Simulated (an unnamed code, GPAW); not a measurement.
**Second-order optical response of CdHClO**

How strongly does CdHClO double the frequency of light? The cell is first relaxed with the unnamed code.

Method: DFT, LDA, plane-wave PAW (GPAW data sets), scalar-relativistic, independent-particle second-harmonic generation, in GPAW 26.7.0.

Most raw output is cut from this account.

### Step 1. Starting point

The cell holds 4 atoms: 1 Cd, 1 Cl, 1 O and 1 H. Cell: a = 3.665 Å, b = 3.665 Å, c = 30.689 Å, α = 90.0°, β = 90.0°, γ = 60.0°. It derives from CdHClO. One layer cut from layered CdHClO. Vacuum lies along c. The height across the vacuum is the one that the program set for its solve, not the one typed.

### Step 2. Relaxation

Spectra hang on bond lengths, so the cell is first brought to its minimum.

This step: DFT, LDA, plane-wave PAW, default files, scalar-relativistic, relaxation (unnamed code).

File input.yaml:

```yaml
crystal:
  lattice:
    - [3.6648, 0.0, 0.0]
    - [1.8324, 3.1738099, 0.0]
    - [0.0, 0.0, 19.44460935]
  atoms:
    - { symbol: Cd, position: [0.0, 0.0, 0.49803225] }
    - { symbol: Cl, position: [0.33333333, 0.33333333, 0.41142508] }
    - { symbol: O, position: [0.66666667, 0.66666667, 0.54080181] }
    - { symbol: H, position: [0.66666667, 0.66666667, 0.58857492] }
  periodic: [true, true, false]
kpoints:
  mp_grid: { grid: [7, 7, 1] }
scf:
  occupations: { method: fermi_dirac, width: 0.05 }
hamiltonian:
  xc: lda
output:
  forces: true
  stress: true
  write_density: true
  write_potential: true
  elf: true
  volumetric_format: npy
relax:
  f_tol: 0.02
  max_steps: 50
  cell: {}
```

Command:

```console
dft run input.yaml --threads 1 --pin off --max-ram 4096MiB --backend cpu --events-out ev --progress --plain --runs-dir out
```

It took 50 s on 1 thread of Arm Neoverse V2, shared host; peak memory 0.43 GiB.

With the open boundary the program solves in a cell lengthened to 30.7 Å along the normal; volumes below are of that cell.

Step by step:

```
step  energy less that of the first step (eV)  largest force component (eV/Å)  volume (Å³)
   1                                   0.0000                          2.5443       356.96
   2                                  -0.2103                          0.7601       348.05
   3                                  -0.2532                          0.2518       346.59
   4                                  -0.2582                          0.0351       345.26
   5                                  -0.2593                          0.0130       343.75
   6                                  -0.2597                          0.0085       343.05
  7*                                  -0.2550                          0.0070       343.05
   8                                  -0.2554                          0.0011       342.25
  9*                                  -0.2550                          0.0014       342.25
```

Relaxation steps marked * repeat the geometry before them on a plane-wave basis chosen anew for their cell, so energy and pressure can jump there.

The run keeps the 6 symmetry operations that it works with, so distortions that break them were not tested.

```
cell as run  before  after  change
      a (Å)   3.665  3.589  -2.1 %
      b (Å)   3.665  3.589  -2.1 %
```

The atoms that moved most (Å, along periodic axes as changes of fractional coordinates times the final cell, across vacuum about the mean position):

```
atom     dx     dy      dz  length
 Cd1  0.000  0.000  -0.152   0.152
  H4  0.000  0.000   0.082   0.082
  O3  0.000  0.000   0.039   0.039
 Cl2  0.000  0.000   0.031   0.031
```

Final coordinates:

```cif
data_structure
_symmetry_space_group_name_H-M 'P 1'
_symmetry_Int_Tables_number 1
_cell_length_a 3.5885
_cell_length_b 3.5885
_cell_length_c 30.6892
_cell_angle_alpha 90.000
_cell_angle_beta 90.000
_cell_angle_gamma 60.000
_cell_volume 342.25
loop_
_atom_site_label
_atom_site_type_symbol
_atom_site_fract_x
_atom_site_fract_y
_atom_site_fract_z
_atom_site_occupancy
Cd1 Cd 0.00000 0.00000 0.31061 1
Cl2 Cl 0.33333 0.33333 0.26169 1
O3 O 0.66667 0.66667 0.34392 1
H4 H 0.66667 0.66667 0.37558 1
```

The relaxation ends with a largest force component of 0.0014 eV/Å.

### Step 3. Ground state

The self-consistent density comes first; it also tells whether there is a gap, which decides the occupations and the need for a Drude term.

This step: DFT, LDA, plane-wave PAW (GPAW data sets), scalar-relativistic, ground state (GPAW 26.7.0).

The cell differs from the one that the last finished run ended in (c 30.689 → 19.445 Å).

File gs.py:

```python
from ase import Atoms
from ase.dft.bandgap import bandgap
from gpaw import GPAW, PW, FermiDirac

atoms = Atoms(['Cd', 'Cl', 'O', 'H'],
              cell=[[3.58852149, 0.00000000, 0.00000000],
                    [1.79426075, 3.10775077, 0.00000000],
                    [0.00000000, 0.00000000, 19.44460935]],
              scaled_positions=[[0.00000000, 0.00000000, 0.48734067],
                                [0.33333333, 0.33333333, 0.41012009],
                                [0.66666667, 0.66666667, 0.53990306],
                                [0.66666667, 0.66666667, 0.58987991]],
              pbc=[True, True, False])
atoms.calc = GPAW(mode=PW(500), xc='LDA', kpts={'size': (7, 7, 1), 'gamma': True},
                  occupations=FermiDirac(0.05), maxiter=150, txt='gs.txt')
print('energy (eV)', atoms.get_potential_energy())
print('Fermi level (eV)', atoms.calc.get_fermi_level())
print('valence electrons', atoms.calc.get_number_of_electrons())
print('gap (eV)', bandgap(atoms.calc, output=None)[0])
print('direct gap (eV)', bandgap(atoms.calc, direct=True, output=None)[0])
atoms.calc.write('gs.gpw')
```

Command:

```console
OMP_NUM_THREADS=1 python gs.py
```

Read-outs, printed or worked out from the files:

```
energy                 : -16.94 eV
Fermi energy           : -2.725 eV
gap on the k-mesh      : 2.427 eV
direct gap on the mesh : 2.427 eV
electrons              : 26
```

There is a gap, 2.43 eV on this mesh (points off the mesh can give less).

### Step 4. Momentum matrix elements

First the matrix elements, on the mesh without point-group folding.

This step: DFT, LDA, plane-wave PAW (GPAW data sets), scalar-relativistic, bands at fixed density, momentum matrix elements (GPAW 26.7.0).

File nlo.py:

```python
from ase.dft.bandgap import bandgap
from gpaw import GPAW, FermiDirac
from gpaw.nlopt.matrixel import make_nlodata

calc = GPAW('gs.gpw').fixed_density(kpts={'size': (18, 18, 1), 'gamma': True}, nbands=35, convergence={'bands': 29},
                                    occupations=FermiDirac(0.001), symmetry={'point_group': False, 'time_reversal': True}, txt='nlo.txt')
print('gap (eV)', bandgap(calc, output=None)[0])
print('direct gap (eV)', bandgap(calc, direct=True, output=None)[0])
print('top band over the Fermi level (eV)', min(calc.get_eigenvalues(kpt=k)[28] for k in range(len(calc.get_ibz_k_points()))) - calc.get_fermi_level())
calc.write('nlo.gpw', mode='all')
make_nlodata('nlo.gpw', ni=1, nf=29).write('mml.npz')
```

Command:

```console
OMP_NUM_THREADS=1 python nlo.py
```

### Step 5. Second-harmonic generation

The second-order response, which needs sums over three bands.

This step: DFT, LDA, plane-wave PAW (GPAW data sets), scalar-relativistic, independent-particle second-harmonic generation (GPAW 26.7.0).

File shg.py:

```python
import numpy as np
from gpaw.mpi import world
from gpaw.nlopt.basic import NLOData
from gpaw.nlopt.shg import get_shg

nlodata = NLOData.load('mml.npz', comm=world)
w = np.linspace(0.05, 6, 121)
for pol in ['xxy', 'xxz', 'zxx', 'zzz']:
    x = get_shg(nlodata, freqs=w, eta=0.1, pol=pol, eshift=0, gauge='lg', out_name=f'shg_{pol}.npy')
    np.savetxt(f'shg_{pol}.txt', np.c_[w, x[1].real * 1e12, x[1].imag * 1e12], fmt='%.5g', header='eV, Re and Im chi(2) in pm/V')
```

Command:

```console
OMP_NUM_THREADS=1 python shg.py
```

Read-outs, printed or worked out from the files:

| Quantity | Value |
| --- | --- |
| largest chi(2) component at low energy | 9.805 nm pm/V |
| largest chi(2) at a resonance | 137.2 nm pm/V |

The |χ(2)(−2ω;ω,ω)| by pump photon energy; values in nm pm/V:

```
pump photon energy (eV)   xxy   xxz   zxx   zzz
                   0.25  1.05  6.55  6.80  9.92
                   0.50  1.19  6.95  7.13  10.3
                   0.75  1.48  7.76  7.75  11.0
                   1.00  2.06  9.39  8.84  12.1
                   1.25  3.26  12.8  10.9  13.9
                   1.50  4.36  14.2  12.9  16.8
                   1.75  9.73  15.6  12.9  21.6
                   2.00  16.1  15.6  14.8  30.6
                   2.25  16.9  16.1  35.2  48.8
                   2.50  14.5  16.7  50.8  63.4
                   2.75  14.5  17.6  43.2  57.1
                   3.00  16.6  16.7  37.2  53.0
                   3.25  14.8  15.5  26.1  43.9
                   3.50  19.6  13.7  35.9  41.9
                   3.75  20.2  1.92  34.3  39.6
                   4.00  21.8  5.50  42.4  58.8
                   4.25  26.5  7.41  41.8  58.1
                   4.50  26.2  12.2  41.9  48.9
                   4.75  21.3  13.6  34.4  50.0
                   5.00  20.4  11.1  24.7  21.7
                   5.25  2.30  19.8  25.5  12.6
                   5.50  6.68  23.1  63.1  10.8
                   5.75  23.9  25.0   136  6.54
                   6.00  30.5  10.2  79.2  6.76
```

### Step 6. Velocity gauge

The velocity gauge, for one component; compare its broadening with the earlier run's before reading heights.

File shg.py:

```python
import numpy as np
from gpaw.mpi import world
from gpaw.nlopt.basic import NLOData
from gpaw.nlopt.shg import get_shg

nlodata = NLOData.load('mml.npz', comm=world)
w = np.linspace(0.05, 6, 121)
for pol in ['xxy']:
    x = get_shg(nlodata, freqs=w, eta=0.05, pol=pol, eshift=0, gauge='vg', out_name=f'shg_{pol}.npy')
    np.savetxt(f'shg_{pol}.txt', np.c_[w, x[1].real * 1e12, x[1].imag * 1e12], fmt='%.5g', header='eV, Re and Im chi(2) in pm/V')
```

Command:

```console
OMP_NUM_THREADS=1 python shg.py
```

Numbers from this step:

* largest chi(2) component at low energy: 1.018 nm pm/V
* largest chi(2) at a resonance: 66.33 nm pm/V

The |χ(2)(−2ω;ω,ω)|, xxy by pump photon energy:

```
pump photon energy (eV)  |χ(2)(−2ω;ω,ω)|, xxy (nm pm/V)
                    0.2                            1.04
                    0.4                            1.13
                    0.6                            1.29
                    0.8                            1.57
                    1.0                            2.09
                    1.2                            3.27
                    1.4                            4.02
                    1.6                            5.27
                    1.8                            15.1
                    2.0                            19.1
                    2.2                            18.8
                    2.4                            17.1
                    2.6                            15.2
                    2.8                            15.8
                    3.0                            18.4
                    3.2                            12.5
                    3.4                            20.9
                    3.6                            17.8
                    3.8                            24.1
                    4.0                            23.6
                    4.2                            28.5
                    4.4                            44.6
                    4.6                            26.5
                    4.8                            22.5
                    5.0                            32.2
                    5.2                            5.74
                    5.4                            5.76
                    5.6                            19.1
                    5.8                            25.8
                    6.0                            66.3
```

The low-energy χ(2) xxy goes from 1.01 to 1.02 nm pm/V.

### Step 7. Outcome

| Property | Result |
| --- | --- |
| largest chi(2) component at low energy (second-harmonic generation, zzz) | 9.81 nm pm/V |
| largest chi(2) component at low energy (velocity gauge, xxy) | 1.02 nm pm/V |

χ(2) at low energy, read on the largest component that both runs hold, changes by under 1 % in “velocity gauge”. The largest component at low energy is 9.81 nm pm/V; the highest resonance of the components run reaches 137 nm pm/V on the program's fine grid, a height that hangs on mesh and broadening. The velocity gauge needs far more bands than the length gauge, so a difference between the two shows the truncation of the band sum. Heights and fine structure depend on the k-mesh and the broadening typed. These are independent-particle sums without local fields or excitons, and a gap that is too small makes χ(2) too large. The scripts print values over the cell's volume; the tables give them times the cell height, 1.94 nm. Besides steps told in other documents, this task had 1 run with a known fault of program or setting; those not told in a step above aren't shown.

[Machine, clock and banner lines and Python warnings are left out of the logs.]

[Logs are printed without paths, hosts, clocks, repeated set-up lines and the standing remarks that a program may print on its own settings, such as how far it seeks lower states.]

[Hosts, paths, dates, database ids (printed as entryN), source tags and the programs' standing remarks are cut or masked in the printed files.]
